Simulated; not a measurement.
# H_O in SiO2 (P3_121), charge +1, part 2 of 2

How does the lattice of SiO2 (P3_121) respond to H_O at charge +1, and which states lie at the filling edge? The model is a cell of 72 host atoms with 1 O taken out and 1 H put in.

Plane-wave PAW DFT, PBE; relaxation and single points of a defect supercell at fixed charge in a uniform background.

So far: Starting point; Relaxation, PBE.

### Step 3. Single point

Level of this step: plane-wave PAW DFT, PBE; single point of a charged defect supercell on the structure relaxed with PBE; PAW set soft_1.

This run also reports how far each state near the gap is spread.

Input file qp1.point/input.yaml:

```yaml
crystal:
  checkpoint: "../qp1.relax_smeared.run"
  host: checkpoint
total_charge: 1
basis:
  ecutwfc: 420
  xc_grid: 2
hamiltonian:
  xc: pbe
  pseudopotentials: { kind: paw, paw: { folder: soft_1 } }
kpoints:
  mp_grid: { grid: [1, 1, 1] }
scf:
  occupations: { method: fermi_dirac, width: 0.01 }
  max_iter: 100
output:
  forces: true
  eigenvalues: true
  charged_corrections:
    epsilon: [2.49, 2.49, 2.52]
    static_epsilon: [4.64, 4.64, 4.86]
    defect_position: [0.292776, 0.420713, 0.563902]
  eigenstates: { localisation: true }
  populations: true
  band_densities: [{ bands: [v1, v1] }, { bands: [c1, c1] }]
  write_density: true
  write_potential: true
  volumetric_format: npy
checkpoint:
  read: "../qp1.relax_smeared.run"
  write: "../qp1.point.run"
  compress: false
  write_wavefunctions: false
  write_every: 100000
```

Run with:

```console
dft run input.yaml --threads 4 --pin off --max-ram 7536MiB --backend cpu --events-out ev --progress --plain --runs-dir out
```

Numbers of over 12 decimals in the logs are rounded to 6 here.

Output:

```text
[...]
crystal.checkpoint: the structure is that of <dir>, a `relax` run, at its step 10: its result, under pbe at a charge of 1 e; 72 atoms read, 0 with a starting moment; crystal.structure_sha256 for this input is
[...]
Crystal: 72 atoms, lattice volume = 962.188 Å³
Basis set: ecut = 420 eV, 18793 PW (Γ), exchange–correlation on 144×144×150 points (8 copies of the dense FFT grid, shifted against one another)
Bands: 261, of which v1, the nominal top of the filled ones, is band 189 counted from 1 (188 counted from 0)
Symmetry: 1 space group operations
[...]
k-points: 1
[...]
Stability of the state it starts from, as read at its close in the unpolarized treatment: not read negative (Ritz values of 1 − χ₀K, real part plus size of imaginary part, from 1.0 to 1.3, by its mixing steps under no symmetry)
[...]
SCF iter   1: F=—  HF=-42028.301638 eV  |F-HF|=—  |Δ(HF+E_count)|=         —  Δρ=1.85e-6  dr2=2.83e-8  ethr=2.36e-11  ⟨swp⟩=5.0  Hψ=624  notcnv=0
[...]
SCF iter   2: F=-42028.301638 eV  HF=-42028.301638 eV  |F-HF|=3.33e-9  |Δ(HF+E_count)|=  7.28e-11  Δρ=6.28e-7  dr2=4.77e-9  ethr=7.48e-12  ⟨swp⟩=9.0  Hψ=1595  notcnv=0
SCF 1 converged in 2 iterations: F = -42028.301638 eV  dr2 = 4.77e-9
[...]
SCF converged after 2 iterations
Free energy (F): -42028.301638 eV
[...]
Internal energy: -42028.301638 eV  (E = F + TS)
E sigma→0 (E₀):  -42028.301638 eV
Fermi energy:    4.119352 eV
[...]
--- Forces (eV/Å), atoms counted from 1 ---
  atom   1  Si    -0.00032317     0.00079040     0.00067329
  atom   2  Si    -0.00343494    -0.00029257    -0.00477178
  [... 1 atom left out ...]
  atom   4  O      0.00232485    -0.00117267     0.00173756
  [... 4 atoms left out ...]
  atom   9  O     -0.00178891    -0.00202555     0.00084984
  atom  10  Si    -0.00204525    -0.00528149    -0.00418682
  [... 3 atoms left out ...]
  atom  14  H      0.00546017     0.00120498     0.00126100
  atom  15  O     -0.00060224     0.00081507    -0.00264500
  atom  16  O     -0.00026081     0.00299943    -0.00178681
  [... 9 atoms left out ...]
  atom  26  O      0.00041428    -0.00047910     0.00137609
  [... 3 atoms left out ...]
  atom  30  Si    -0.00361812    -0.00274378     0.00368769
  [... 3 atoms left out ...]
  atom  34  O      0.00122681     0.00238418     0.00117217
  atom  35  O     -0.00182463     0.00349340    -0.00286447
  [... 37 atoms left out ...]
  max |Σ_I F_I| component: 1.36e-5 eV/Å
[...]
F Makov-Payne    = n/a  (the rows are of the electrons' constant alone; dft place-levels tells what screens the charge)
[...]
--- Band table (eV) ---
[...]
--- Löwdin populations: 72 sites ---
  site symbol       q [e]
     0     Si      2.2642
     1     Si      2.2568
  [... 1 atom left out ...]
     3      O      6.7328
  [... 4 atoms left out ...]
     8      O      6.7327
     9     Si      2.3377
  [... 3 atoms left out ...]
    13      H      1.1839
    14      O      6.7311
    15      O      6.7341
  [... 9 atoms left out ...]
    25      O      6.7558
  [... 3 atoms left out ...]
    29     Si      2.3248
  [... 3 atoms left out ...]
    33      O      6.7297
    34      O      6.7270
  [... 37 atoms left out ...]
  spilling = 0.013667 (of n_electrons = 378.000000)
--- Band densities, each state counted as filled ---
  window                                       electrons  max residual (eV)  cut levels
  bands: [v1, v1]                               2.000000             1.4e-9           0
  bands: [c1, c1]                               2.000000             3.5e-5           0
```

Elapsed: 5.6 s, on 4 threads of Arm Neoverse V1, shared host; peak memory 1.1 GiB.

From eigenstates.tsv, first k-point; energies on the run's zero. The participation number counts the atoms that a state is spread over, of 72; bands count from 0.

| spin | band | energy (eV) | occupation | participation | largest share on | share |
| --- | --- | --- | --- | --- | --- | --- |
| both | 183 | 1.804 | 2.00 | 24.4 | O62 | 0.11 |
| both | 184 | 1.822 | 2.00 | 26.4 | O36 | 0.08 |
| both | 185 | 1.857 | 2.00 | 21.6 | O41 | 0.11 |
| both | 186 | 1.926 | 2.00 | 31.6 | O6 | 0.05 |
| both | 187 | 1.930 | 2.00 | 33.1 | O18 | 0.06 |
| both | 188 | 1.950 | 2.00 | 26.8 | O25 | 0.08 |
| both | 189 | 6.287 | 0.00 | 6.4 | H14 | 0.26 |
| both | 190 | 7.665 | 0.00 | 69.2 | O31 | 0.02 |
| both | 191 | 9.070 | 0.00 | 16.5 | H14 | 0.20 |
| both | 192 | 9.169 | 0.00 | 11.7 | H14 | 0.24 |
| both | 193 | 9.467 | 0.00 | 22.2 | Si30 | 0.14 |

Under PBE at the zone centre alone, the highest filled state is spread over 27 of 72 atoms, and the lowest empty one, 4.34 eV above it, is spread over 6 of 72 atoms.

Löwdin populations of the atoms near the centre, and their excess over far atoms of the same element, which can also hold differences between inequivalent host sites (the log counts sites from 0):

| atom | distance from the centre (Å) | electrons | excess |
| --- | --- | --- | --- |
| H14 | 0.19 | 1.184 | - |
| Si30 | 1.69 | 2.325 | 0.061 |
| Si10 | 1.72 | 2.338 | 0.074 |
| O34 | 2.44 | 6.730 | -0.022 |
| O4 | 2.55 | 6.733 | -0.019 |
| O9 | 2.57 | 6.733 | -0.019 |
| O15 | 2.61 | 6.731 | -0.020 |
| O35 | 2.62 | 6.727 | -0.024 |

Smooth density of the highest filled band in the bc plane at fractional x = 0.293, through the centre, with atoms of Si and O and H within 0.45 Å of it.

Values in Å⁻³, 13 rows by 16 columns, each cell a mean:
```
0.00 0.00 0.00 0.00 0.00 0.00 0.00 0.01 0.00 0.00 0.00 0.00 0.00 0.00 0.00 0.01
0.00 0.00 0.00 0.00 0.00 0.00 0.00 0.00 0.00 0.00 0.00 0.00 0.00 0.00 0.00 0.00
0.00 0.00 0.00 0.00 0.00 0.00 0.00 0.00 0.00 0.00 0.00 0.00 0.00 0.00 0.00 0.00
0.00 0.00 0.00 0.00 0.00 0.00 0.00 0.00 0.00 0.00 0.00 0.00 0.00 0.00 0.00 0.00
0.00 0.00 0.00 0.00 0.00 0.00 0.00 0.00 0.00 0.00 0.00 0.00 0.00 0.00 0.00 0.00
0.00 0.00 0.00 0.00 0.00 0.00 0.00 0.00 0.00 0.00 0.00 0.00 0.00 0.00 0.01 0.00
0.00 0.00 0.00 0.00 0.00 0.00 0.00 0.00 0.00 0.00 0.00 0.00 0.00 0.00 0.00 0.00
0.00 0.00 0.00 0.00 0.00 0.00 0.00 0.00 0.00 0.00 0.00 0.00 0.00 0.00 0.00 0.00
0.00 0.00 0.00 0.00 0.00 0.00 0.00 0.00 0.00 0.00 0.00 0.00 0.00 0.00 0.00 0.00
0.00 0.00 0.00 0.00 0.00 0.00 0.00 0.00 0.00 0.01 0.00 0.00 0.00 0.00 0.00 0.00
0.00 0.00 0.00 0.00 0.00 0.00 0.00 0.00 0.00 0.00 0.00 0.01 0.00 0.00 0.00 0.00
0.00 0.00 0.00 0.00 0.00 0.01 0.10 0.03 0.00 0.00 0.01 0.02 0.00 0.02 0.11 0.03
0.01 0.00 0.00 0.00 0.00 0.00 0.06 0.11 0.01 0.00 0.00 0.00 0.00 0.01 0.07 0.12
```
Columns run along b (10.0 Å), rows up along c (11.0 Å). Atoms in or near the plane, at fractional coordinates: Si at (0.26, 0.00), O at (0.42, 0.06), Si at (0.25, 0.50), H at (0.41, 0.58), Si at (0.76, 0.00), O at (0.92, 0.06), Si at (0.76, 0.49), O at (0.91, 0.57).

Smooth density of the lowest empty band in the bc plane at fractional x = 0.293, through the centre, with atoms of Si and O and H within 0.45 Å of it.

Ten steps, logarithmic in the rise over the least value, from '0' (0.00 Å⁻³) to '9' (0.44 Å⁻³), each cell a mean:
```
0000000000000000000000000000
0000000000000000000000000000
0000000000000000000000000000
0000000000000000000000000000
0000000000000000000000000000
0000000000122012000000000000
0000000000245521000000000000
0000000000368874200000000000
0000110132169997400000000000
0000221577537987322000002321
0000003699853564122000002232
0000002589963121000000000000
0000001268763000000000000000
0000000035542000000000000000
0000000001211000000000000000
0000000000000000000000000000
0000000000000000000000000000
0000000000000000000000000000
0000000000000000000000000000
0000000000000000000000000000
0000000000000000000000000000
0000000000000000000000000000
0000000000000000000000000000
0000000000000000000000000000
```
Columns run along b (10.0 Å), rows up along c (11.0 Å). Atoms in or near the plane, at fractional coordinates: Si at (0.26, 0.00), O at (0.42, 0.06), Si at (0.25, 0.50), H at (0.41, 0.58), Si at (0.76, 0.00), O at (0.92, 0.06), Si at (0.76, 0.49), O at (0.91, 0.57).

Valence density in the bc plane at fractional x = 0.293, through the centre, with atoms of Si and O and H within 0.45 Å of it. It is the smooth field of the valence electrons, not physical close to the nuclei.

Ten steps, logarithmic in the rise over the least value, from '0' (0.0 e/Å³) to '9' (6.6 e/Å³), each cell a mean:
```
1001234333333210012343333332
0000133432111000001334322110
0000122221100000001222211000
2221111110000122211111100001
4542100000001345421000000013
5653100000002456531000000024
5543210000012455531000000124
3333332100122333332210012333
3344553211234333444421135665
4335664323565433456543358997
3223454334565322345543368996
2112333233432111123432346764
0001234333211000012333333321
0000134432100000001234322100
0111122321100000001223211000
3332111110000123211111100001
5653100000001345431000000013
6764200000002456531000000024
5653210000012355532100000123
3433321100123333333221001233
4334443212455543345432124555
5334554334799753345543347997
4223444335799852234543357998
3111233224677531112332246775
```
Columns run along b (10.0 Å), rows up along c (11.0 Å). Atoms in or near the plane, at fractional coordinates: Si at (0.26, 0.00), O at (0.42, 0.06), Si at (0.25, 0.50), H at (0.41, 0.58), Si at (0.76, 0.00), O at (0.92, 0.06), Si at (0.76, 0.49), O at (0.91, 0.57).

From the caveats of place-levels on the PBE run of this state at the zone centre alone, each cut to its opening words:

- charge +1: its only k-point is the zone centre, where a defect's energies can be off by tenths of an eV or more
- charge +1: its displacements don't fall off away from the defect: farther atoms stand 0.029 Å off the host's places

### Step 4. Summary of results

```json
{
 "charge": "+1",
 "total moment": "none, the run has no spin polarisation",
 "energy gained in the first finished relaxation of this state as set up": "3.76 eV, from the randomly displaced start",
 "largest displacement from the ideal sites": "0.28 Å",
 "neighbours of H14": "Si 1.66, Si 1.69, O 2.53, O 2.54, O 2.56, O 2.56, O 2.57, O 2.58 Å",
 "move of H14 off its site": "0.20 Å",
 "highest filled state at the first k-point": "spread over 27 of 72 atoms",
 "lowest empty state at the first k-point": "4.34 eV above it, spread over 6 of 72 atoms"
}
```

In words: At charge +1 the cell relaxes by 3.76 eV from its start (a figure that depends in part on that start) in its first finished relaxation; after the last one (PBE) atoms stand up to 0.28 Å from the ideal sites; at the first k-point the highest filled state is spread over 27 of 72 atoms and the lowest empty one lies 4.34 eV above it. place-levels (PBE) holds charge +1 at 0 μB. The energy fell by 3.759 eV from the randomly displaced start; against the sites as typed, O34 ends farthest off, by 0.28 Å, once the mean shift is taken out. Against a neutral run at the same places, place-levels reads the difference in charge as narrow (1.44 Å where it is widest against the cell, wide from 1.51 Å); the carrier so read can be that of either run. What this leaves open: sampling at the zone centre alone can move energies of charged and open-shell states by tenths of an eV or more in cells of this size; PBE makes the gap too small and tends to spread out bound carriers.

[Logs are printed without paths, hosts, clocks, repeated set-up lines and the standing remarks that a program may print on its own settings, such as how far it seeks lower states.]

[Hosts, paths, dates, database ids (printed as entryN), source tags and the programs' standing remarks are cut or masked in the printed files.]

[A defect's name tells the site on which it was built; relaxed atoms can leave that site.]

[For some hosts the program warned that the k-mesh of the response run may be too coarse for force constants and the static dielectric constant; such warnings are not shown here.]
